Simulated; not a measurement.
# Quasi-harmonic thermodynamics of AgBr (Fm-3m)

Aim: the lattice, expansion, heat capacity and bulk modulus of AgBr as it warms.

Measurements to reproduce:
- volume expansion coefficient 102.3 1e-6/K near room temperature (given in “Descriptors for thermal expansion in solids”, 2017, arXiv:1701.03966)

Method: DFT LDA, scalar-relativistic, plane waves, PAW.

The database entry behind the starting cell differs from later determinations by our own check (about 0.6 % short of the room-temperature cell), so it need not match the best structure at ambient conditions.

### Step 1. The starting structure

It takes space group Fm-3m (No. 225, cubic). The conventional cell has a = 5.740 Å, b = 5.740 Å, c = 5.740 Å, α = 90.00°, β = 90.00°, γ = 90.00°. Ag has 6 Br at 2.87 Å nearest. Nearest to Br lie 6 Ag at 2.87 Å. Farther neighbours and most contacts between anions are not listed.

### Step 2. Probe on a coarse mesh

Before spending time, one coarse run tells the gap and the pressure of the starting cell.

File input.yaml:

```yaml
crystal:
  lattice:
    - [0.0, 2.87015, 2.87015]
    - [2.87015, 0.0, 2.87015]
    - [2.87015, 2.87015, 0.0]
  atoms:
    - { symbol: Ag, position: [0.0, 0.0, 0.0] }
    - { symbol: Br, position: [0.5, 0.5, 0.5] }
kpoints:
  mp_grid: { grid: [6, 6, 6] }
hamiltonian:
  xc: lda
scf:
  occupations: { method: gaussian, width: 0.1 }
output:
  forces: true
  stress: true
  eigenvalues: true
```

The run is started by

```
$ dft run input.yaml --threads 4 --pin off --max-ram 8192MiB --backend cpu --events-out ev --progress --plain --runs-dir out
```

Numbers of over 12 decimals in the logs are rounded to 6 here.

The program printed:

```text
Engine: dft, aarch64-unknown-linux-gnu
Pseudopotentials: kind: paw
Pseudopotential: Ag, paw, valence charge 19, recommended cutoff 420 eV (normal), Ag.paw
Pseudopotential: Br, paw, valence charge 7, recommended cutoff 420 eV (normal), Br.paw
Functional definition: SPW92
  exchange = slater_x
  correlation = pw_c
Crystal: 2 atoms, lattice volume = 47.287 Å³
Basis set: ecut = 420 eV, 941 PW (Γ)
Bands: 17, of which v1, the nominal top of the filled ones, is band 13 counted from 1 (12 counted from 0)
Symmetry: 48 space group operations
Space group: Fm-3m (ITA 225), of the structure as read, at distance tolerance 3.6e-5 Å
k-points: 16 of 216
Non-local potential: Ag, projectors of the file, l = 0: 3, l = 1: 2, l = 2: 2, l = 3: 1
Non-local potential: Br, projectors of the file, l = 0: 2, l = 1: 2, l = 2: 2
PAW form: soft (Blöchl's): semilocal exchange-correlation on the pseudo side does not see the compensation charge
PAW frozen core: Ag, regenerated for the run's functional, and the local potential with it (the file was generated under x = pbe(κ = 0.804, μ = 0.219515), c = pbe(β = 0.066725))
PAW frozen core: Br, regenerated for the run's functional, and the local potential with it (the file was generated under x = pbe(κ = 0.804, μ = 0.219515), c = pbe(β = 0.066725))
PAW one-centre angular grid: Ag, 590 points (default); XC on 64 Gauss nodes
PAW one-centre angular grid: Br, 110 points (default); XC on 64 Gauss nodes
Initial density: superposition of atomic densities (neutral atoms: chi_scale 0, normalization atom), corrected by the library's trained network
Initial wavefunctions: pseudopotential atomic-orbital guess
Functional: x = slater, c = lda
SCF iter   1: F=—  HF=-10152.424437 eV  |F-HF|=—  |Δ(HF+E_count)|=         —  Δρ=9.30e-3  dr2=3.38e-2  ethr=1.77e-3  ⟨swp⟩=5.7  Hψ=1270  notcnv=0
preconditioner: auto → none  [insulator: Δε(μ)=0.277 eV  Ē_g=10.376 eV  σ=0.100 eV  W_gap=0.92  n_scr=14 (ndim 8)  ℏωp=22.9 eV  f_vac=0.022  D(μ)=0.04/eV (n_scr^D=0)  ε∞_Penn≈5.9]
SCF iter   2: F=—  HF=-10152.417893 eV  |F-HF|=—  |Δ(HF+E_count)|=   6.54e-3  Δρ=4.55e-3  dr2=6.64e-3  ethr=1.30e-4  ⟨swp⟩=2.8  Hψ=613  notcnv=0
SCF iter   3: F=—  HF=-10152.415963 eV  |F-HF|=—  |Δ(HF+E_count)|=   1.93e-3  Δρ=1.83e-3  dr2=7.05e-4  ethr=2.55e-5  ⟨swp⟩=2.5  Hψ=447  notcnv=0
SCF iter   4: F=—  HF=-10152.415806 eV  |F-HF|=—  |Δ(HF+E_count)|=   1.57e-4  Δρ=4.73e-4  dr2=6.26e-5  ethr=2.71e-6  ⟨swp⟩=2.1  Hψ=418  notcnv=0
SCF iter   5: F=—  HF=-10152.415773 eV  |F-HF|=—  |Δ(HF+E_count)|=   3.30e-5  Δρ=3.53e-5  dr2=2.78e-7  ethr=2.41e-7  ⟨swp⟩=1.3  Hψ=286  notcnv=0
SCF iter   6: F=-10152.415773 eV  HF=-10152.415773 eV  |F-HF|=2.14e-9  |Δ(HF+E_count)|=   1.71e-8  Δρ=5.10e-6  dr2=5.58e-9  ethr=3.85e-10  ⟨swp⟩=6.9  Hψ=1382  notcnv=0
SCF 1 converged in 6 iterations: F = -10152.415773 eV  dr2 = 5.58e-9
  greatest PAW one-centre occupation: 1.002 electrons in one spin orbital (limit 2), on the Ag atom at site 0 (counted from 0), in its partial waves of l = 0
SCF converged after 6 iterations
Free energy (F): -10152.415773 eV
Harris-Foulkes:  -10152.415773 eV  (|F-HF|=2.14e-9)
Internal energy: -10152.415731 eV  (E = F + TS)
E sigma→0 (E₀):  -10152.415752 eV
Entropy (-TS):   -0.000042 eV (-0.021 meV/atom)
Fermi energy:    8.093545 eV
--- Per-component energies (eV) ---
  E_band       = -370.455108
  E_kinetic    = 661.238079
  E_local      = -3329.593442  (includes V_loc(G=0)·N_el)
  E_nonlocal   = 161.741897
  E_hartree    = 1451.482122
  E_xc         = -442.545476
  E_vxc        = -336.474502  (∫ρ·V_xc dr)
  E_paw        = -5934.351979  (= ΣΔE_a)
  E_vpaw       = -430.336013  (= ΣTr[D̂ρ^β])
  E_aug_tail   = 0.000264  (compensation charges beyond the density's cutoff)
  E_ewald      = -2721.318514
  E_core_change = 0.931319  (= ΣΔE_core)
  E_smearing   = -0.000042  (= −TS)
  E_closure    = 0.000000  (closes the sum)
  Σ components = -10152.415773   (vs F -10152.415773, Δ=0.00e0)
--- Forces (eV/Å), atoms counted from 1 ---
  atom   1  Ag    -0.00000000     0.00000000     0.00000000
  atom   2  Br     0.00000000    -0.00000000     0.00000000
  max |Σ_I F_I| component: 7.89e-31 eV/Å
--- Stress (GPa, compression-positive) ---
       -4.191672      -0.000000       0.000000
        0.000000      -4.191672       0.000000
        0.000000      -0.000000      -4.191672
  P = ⅓ Tr σ = -4.1917 GPa (-41.917 kbar)
--- Band table (eV; the first three rows and the last of 16) ---
  k-point 0: bands = [... 9 lower, 5.0255, 5.9479, 5.9479, 5.9479, 8.2563, 17.7307, 17.7307, 17.7307]
  k-point 1: bands = [... 9 lower, 5.1012, 5.4945, 6.6403, 6.6403, 9.6261, 15.7601, 16.8759, 16.8759]
  k-point 2: bands = [... 9 lower, 5.2590, 5.5836, 7.5030, 7.5030, 11.1455, 14.3303, 15.1686, 15.1686]
  k-point 15: bands = [... 9 lower, 5.4491, 5.4624, 5.5326, 6.1851, 10.6864, 14.9986, 15.8650, 15.9595]
```

It took 0.45 s on 4 threads of Arm Neoverse V1, shared host; peak memory 0.28 GiB; 1.1 s of CPU time.

This step gave:

```
pressure          : -4.192 GPa
volume per atom   : 23.64 Å³
gap on the k-mesh : 0.3761 eV
```

The start is under -4.2 GPa at this level and looks like an insulator or semiconductor on this mesh.

### Step 3. Finding the static equilibrium

Phonons are second derivatives about a minimum, so cell and atoms are relaxed first, inside the symmetry of the start.

input.yaml, the sections that differ from step 2:

```yaml
kpoints:
  mp_grid: { grid: [10, 10, 10] }
scf:
  occupations: { method: gaussian, width: 0.02 }
output:
  forces: true
  stress: true
  eigenvalues: true
  write_density: true
  write_potential: true
  elf: true
  volumetric_format: npy
relax:
  adjacent_minimum: "off"
  f_tol: 0.005
  max_steps: 80
  cell: { stress_tol: 0.05 }
# crystal, hamiltonian: as in step 2
```

The program printed:

```text
[...]
Crystal: 2 atoms, lattice volume = 47.287 Å³
Basis set: ecut = 420 eV, 941 PW (Γ)
Bands: 17, of which v1, the nominal top of the filled ones, is band 13 counted from 1 (12 counted from 0)
Symmetry: 48 space group operations
[...]
k-points: 47 of 1000
[...]
SCF iter   1: F=—  HF=-10152.426348 eV  |F-HF|=—  |Δ(HF+E_count)|=         —  Δρ=9.33e-3  dr2=3.40e-2  ethr=1.77e-3  ⟨swp⟩=5.1  Hψ=3951  notcnv=0
[...]
SCF iter   6: F=-10152.417604 eV  HF=-10152.417604 eV  |F-HF|=2.75e-9  |Δ(HF+E_count)|=   2.89e-8  Δρ=5.37e-6  dr2=6.54e-9  ethr=3.85e-10  ⟨swp⟩=10.9  Hψ=6170  notcnv=0
SCF 1 converged in 6 iterations: F = -10152.417604 eV  dr2 = 6.54e-9
[...]
relax step   1: F+E_penalty+E_count = -10152.41760351 eV  Δ(F+E_penalty+E_count) = +0.000e0 eV  max|allowed force component| = 3.497e-29 eV/Å  Δτ_max = 0.0000 Å  P = -4.216 GPa  Ω = 47.287 Å³  (6 SCF iters, dr2 threshold 1.00e-7 eV, accepted)
Crystal: 2 atoms, lattice volume = 42.188 Å³
Basis set: ecut = 420 eV, 869 PW (Γ)
[...]
iter 1 solved again at ethr=4.37e-6 eV; its pass at ethr=3.10e-3 eV (dr2=1.14e-3 eV) is discarded
[...]
SCF iter   5: F=-10152.464044 eV  HF=-10152.464044 eV  |F-HF|=2.02e-8  |Δ(HF+E_count)|=   5.63e-7  Δρ=1.85e-5  dr2=5.81e-8  ethr=7.69e-10  ⟨swp⟩=8.5  Hψ=6037  notcnv=0
SCF 2 converged in 5 iterations: F = -10152.464044 eV  dr2 = 5.81e-8
relax step   2: F+E_penalty+E_count = -10152.46404363 eV  Δ(F+E_penalty+E_count) = -4.644e-2 eV  max|allowed force component| = 2.564e-30 eV/Å  Δτ_max = 0.0000 Å  P = +2.140 GPa  Ω = 42.188 Å³  energy of the carried Pulay correction = +9.561e-4 eV  (5 SCF iters, dr2 threshold 2.00e-7 eV, accepted)
Crystal: 2 atoms, lattice volume = 43.777 Å³
[...]
SCF iter   4: F=-10152.472056 eV  HF=-10152.472056 eV  |F-HF|=1.72e-8  |Δ(HF+E_count)|=   2.84e-6  Δρ=1.54e-5  dr2=3.88e-8  ethr=7.69e-10  ⟨swp⟩=8.9  Hψ=6566  notcnv=0
SCF 3 converged in 4 iterations: F = -10152.472056 eV  dr2 = 3.88e-8
relax step   3: F+E_penalty+E_count = -10152.47205602 eV  Δ(F+E_penalty+E_count) = -8.012e-3 eV  max|allowed force component| = 3.320e-30 eV/Å  Δτ_max = 0.0000 Å  P = -0.366 GPa  Ω = 43.777 Å³  energy of the carried Pulay correction = +6.466e-4 eV  (4 SCF iters, dr2 threshold 2.00e-7 eV, accepted)
[...]
relax step   4: F+E_penalty+E_count = -10152.47239494 eV  Δ(F+E_penalty+E_count) = -3.389e-4 eV  max|allowed force component| = 9.499e-30 eV/Å  Δτ_max = 0.0000 Å  P = -0.025 GPa  Ω = 43.538 Å³  energy of the carried Pulay correction = +6.926e-4 eV  (3 SCF iters, dr2 threshold 2.00e-7 eV, accepted)
[...]
SCF iter   6: F=-10152.471622 eV  HF=-10152.471622 eV  |F-HF|=1.82e-12  |Δ(HF+E_count)|=  1.46e-11  Δρ=6.49e-8  dr2=5.70e-13  ethr=1.00e-12  ⟨swp⟩=6.0  Hψ=3627  notcnv=0
SCF 5 converged in 6 iterations: F = -10152.471622 eV  dr2 = 5.70e-13
relax step   5: F+E_penalty+E_count = -10152.47162163 eV  Δ(F+E_penalty+E_count) = +7.733e-4 eV  max|allowed force component| = 5.423e-30 eV/Å  Δτ_max = 0.0000 Å  P = -0.019 GPa  Ω = 43.538 Å³  stress off target by 1.92e-2 GPa  SCF on the basis re-selected at this cell (its energy is not comparable with the rows above)  (6 SCF iters)
basis re-selected at this cell: Δ(F+E_penalty+E_count) = +7.733e-4 eV, ΔP = +0.005 GPa vs the last step (what re-selecting the basis moved, of the pressure what is left beyond the Pulay correction that the steps carried, after the strain that the cell walked since its last selection, with what the two solves' SCF thresholds leave and, on support functions, any second-order correction that the steps lacked; it is no measure of the basis error at this ecutwfc). The dense FFT grid was sized anew with the basis: this SCF ran on 27×27×27 points, the steps before it on 30×30×30, so part of this shift can come from that change (see relax.cell in the input reference). [rest of the remark cut]
SCF converged after 6 iterations
Free energy (F): -10152.471622 eV
[...]
Internal energy: -10152.471622 eV  (E = F + TS)
E sigma→0 (E₀):  -10152.471622 eV
Fermi energy:    9.531379 eV
[...]
--- Stress (GPa, compression-positive) ---
       -0.019202      -0.000000      -0.000000
        0.000000      -0.019202      -0.000000
       -0.000000      -0.000000      -0.019202
  P = ⅓ Tr σ = -0.0192 GPa (-0.192 kbar)
--- Band table (eV; the first three rows and the last of 47) ---
  k-point 0: bands = [... 9 lower, 6.0941, 7.0974, 7.0974, 7.0974, 9.7215, 19.1786, 19.1786, 19.1786]
  k-point 1: bands = [... 9 lower, 6.1270, 6.7655, 7.4745, 7.4745, 10.3870, 18.0438, 18.9735, 18.9735]
  k-point 2: bands = [... 9 lower, 6.2203, 6.6346, 8.1142, 8.1142, 11.5668, 16.7723, 17.9724, 17.9724]
  k-point 46: bands = [... 9 lower, 6.6456, 6.6474, 6.7071, 7.4434, 12.6594, 16.5401, 16.7968, 17.2711]
--- Relaxed structure (4 steps of the walk, 4 accepted, 1 SCFs on fresh bases) ---
  F+E_penalty+E_count = -10152.47162163 eV   max|allowed force component| = 5.423e-30 eV/Å   (the final SCF, on the basis selected at the relaxed cell)
  cell:  # Å, volume = 43.5375 Å³
    - [0, 2.792187, 2.792187]
    - [2.792187, 0, 2.792187]
    - [2.792187, 2.792187, 0]
  atoms:
    - { symbol: Ag, position: [0, 0, 0] }
    - { symbol: Br, position: [0.5, 0.5, 0.5] }
```

Elapsed: 3.5 s, on 4 threads; peak memory 0.34 GiB; 12 s of CPU time.

Step by step:

```
step  energy less that of the first step (eV)  largest force component (eV/Å)  pressure (GPa)  volume (Å³)
   1                                   0.0000                          0.0000           -4.22        47.29
   2                                  -0.0464                          0.0000            2.14        42.19
   3                                  -0.0545                          0.0000           -0.37        43.78
   4                                  -0.0548                          0.0000           -0.02        43.54
  5*                                  -0.0540                          0.0000           -0.02        43.54
```

Relaxation steps marked * repeat the geometry before them on a plane-wave basis chosen anew for their cell, so energy and pressure can jump there.

The run keeps the 48 symmetry operations that it works with, so distortions that break them were not tested.

```
conventional cell, symmetrised  before  after  change
                         a (Å)   5.740  5.584  -2.7 %
                         b (Å)   5.740  5.584  -2.7 %
                         c (Å)   5.740  5.584  -2.7 %
              volume (Å³/atom)   23.64  21.77  -7.9 %
```

Final coordinates:

```xyz
2
Lattice="0.0000 2.7922 2.7922 2.7922 0.0000 2.7922 2.7922 2.7922 0.0000" Properties=species:S:1:pos:R:3 pbc="T T T"
Ag    0.0000    0.0000    0.0000
Br    2.7922    2.7922    2.7922
```

Numbers from this step:

```yaml
pressure: -0.01920 GPa
gap_on_the_k_mesh: 0.3823 eV
volume_per_atom: 21.77 Å³
```

Electrostatic potential energy in the ac plane of the conventional cell at fractional y = 0.000, with atoms of Ag and Br within 0.2 Å of it. With pseudopotentials it is smooth inside the atoms' cores, unlike the true potential.

Values in eV, 15 rows by 15 columns, each cell a mean:
```
-31 -23  -6   9   9 -10 -53 -66 -62 -30   5  10   2 -16 -29
-18 -11   3  11  11   4 -20 -39 -31  -5   9  12   8  -5 -16
  1   5  10  13  13  11   6   2   4   9  12  13  12   8   2
 10  11  12  13  13  12  11  10  10  12  13  13  13  12  10
  3   7  11  13  13  10   6   2   4   9  12  13  12   9   5
-36 -16   5  11  11   3 -11 -18 -15  -3   9  12   9  -5 -30
-66 -49  -7   9   8  -6 -23 -31 -28 -15   4  10   4 -31 -62
-67 -57 -12   9   8  -9 -26 -34 -31 -18   2  10   2 -39 -66
-58 -37  -1  10   9  -3 -19 -26 -23 -11   6  11   6 -20 -53
-14  -2   9  12  12   7  -3  -9  -6   3  10  12  11   4 -10
  8  10  12  13  13  12   9   8   8  11  13  13  13  11   9
  8  10  12  13  13  12  10   9   9  11  13  13  13  11   9
 -8  -1   8  12  12   9  -1 -12  -7   5  11  12  10   3  -6
-25 -17  -1  10  10  -2 -37 -57 -49 -16   7  11   5 -11 -23
-34 -25  -8   8   8 -14 -58 -67 -66 -36   3  10   1 -18 -31
```
Columns run along a (5.6 Å; values clipped at the 3rd and 97th percentile), rows up along c (5.6 Å), edges of the conventional cell, whose origin can differ from the input's. Atoms in or near the plane, at fractional coordinates: Ag at (0.00, 0.00), Ag at (0.50, 0.50), Br at (0.50, 0.00), Br at (0.00, 0.50).

ELF in the ac plane of the conventional cell at fractional y = 0.000, with atoms of Ag and Br within 0.2 Å of it. It is the smooth field of the valence electrons, not physical close to the nuclei.

Ten even steps from '_' (0.04) to '@' (0.83), each cell a mean:
```
%%**--..++@@++..--@@%%::::++%%
**==::..==@@@@%%@@@@##....--++
::::..__::**%%@@%%##--____..::
::::..____..::--::::______..::
%%##++::__....::::..____--##%%
%%@@@@==..::==++++--..::##@@@@
..**@@++..--**%%##++::::%%@@--
__++@@++..==##@@%%++::--@@%%..
==%%@@++..--**##**==..::%%@@++
@@@@##--__..--==--::....**@@@@
**++--..____........____::==++
....____..--++++++==::____....
==--..__--##@@@@@@@@++....::--
##++--..++@@%%++**@@##::::==**
@@##==..**@@==__..%%%%::::**%%
```
Columns run along a (5.6 Å), rows up along c (5.6 Å), edges of the conventional cell, whose origin can differ from the input's. Atoms in or near the plane, at fractional coordinates: Ag at (0.00, 0.00), Ag at (0.50, 0.50), Br at (0.50, 0.00), Br at (0.00, 0.50).

Valence density in the ac plane of the conventional cell at fractional y = 0.000, with atoms of Ag and Br within 0.2 Å of it. It is the smooth field of the valence electrons, not physical close to the nuclei.

Values in e/Å³, 15 rows by 15 columns, each cell a mean:
```
15  7  1  0  0  1  1  1  1  1  1  0  1  4 12
 5  2  1  0  0  1  1  1  1  1  0  0  0  1  4
 1  0  0  0  0  0  0  1  1  0  0  0  0  0  1
 0  0  0  0  0  0  0  0  0  0  0  0  0  0  0
 1  0  0  0  0  0  0  1  1  0  0  0  0  0  1
 1  1  0  0  0  1  2  5  3  1  0  0  0  1  1
 1  1  1  0  0  2  7 14 11  3  1  0  1  1  1
 0  1  1  0  0  2 10 18 14  5  1  0  1  1  1
 1  1  1  0  0  1  5 10  7  2  0  0  0  1  1
 1  1  0  0  0  0  1  2  2  1  0  0  0  1  1
 0  0  0  0  0  0  0  0  0  0  0  0  0  0  0
 0  0  0  0  0  0  0  0  0  0  0  0  0  0  0
 2  1  0  0  0  0  1  1  1  0  0  0  0  1  1
 9  4  1  0  0  1  1  1  1  1  0  0  0  2  7
18  9  2  0  0  1  1  0  1  1  1  0  1  5 15
```
Columns run along a (5.6 Å), rows up along c (5.6 Å), edges of the conventional cell, whose origin can differ from the input's. Atoms in or near the plane, at fractional coordinates: Ag at (0.00, 0.00), Ag at (0.50, 0.50), Br at (0.50, 0.00), Br at (0.00, 0.50).

The relaxation ends with a pressure of -0.02 GPa.

(Part 1 of 4 ends here.)

[Logs are printed without paths, hosts, clocks, repeated set-up lines and the standing remarks that a program may print on its own settings, such as how far it seeks lower states.]

[Hosts, paths, dates, database ids (printed as entryN), source tags and the programs' standing remarks are cut or masked in the printed files.]

[A step with changed settings may run another functional than the one named; its input shows which.]
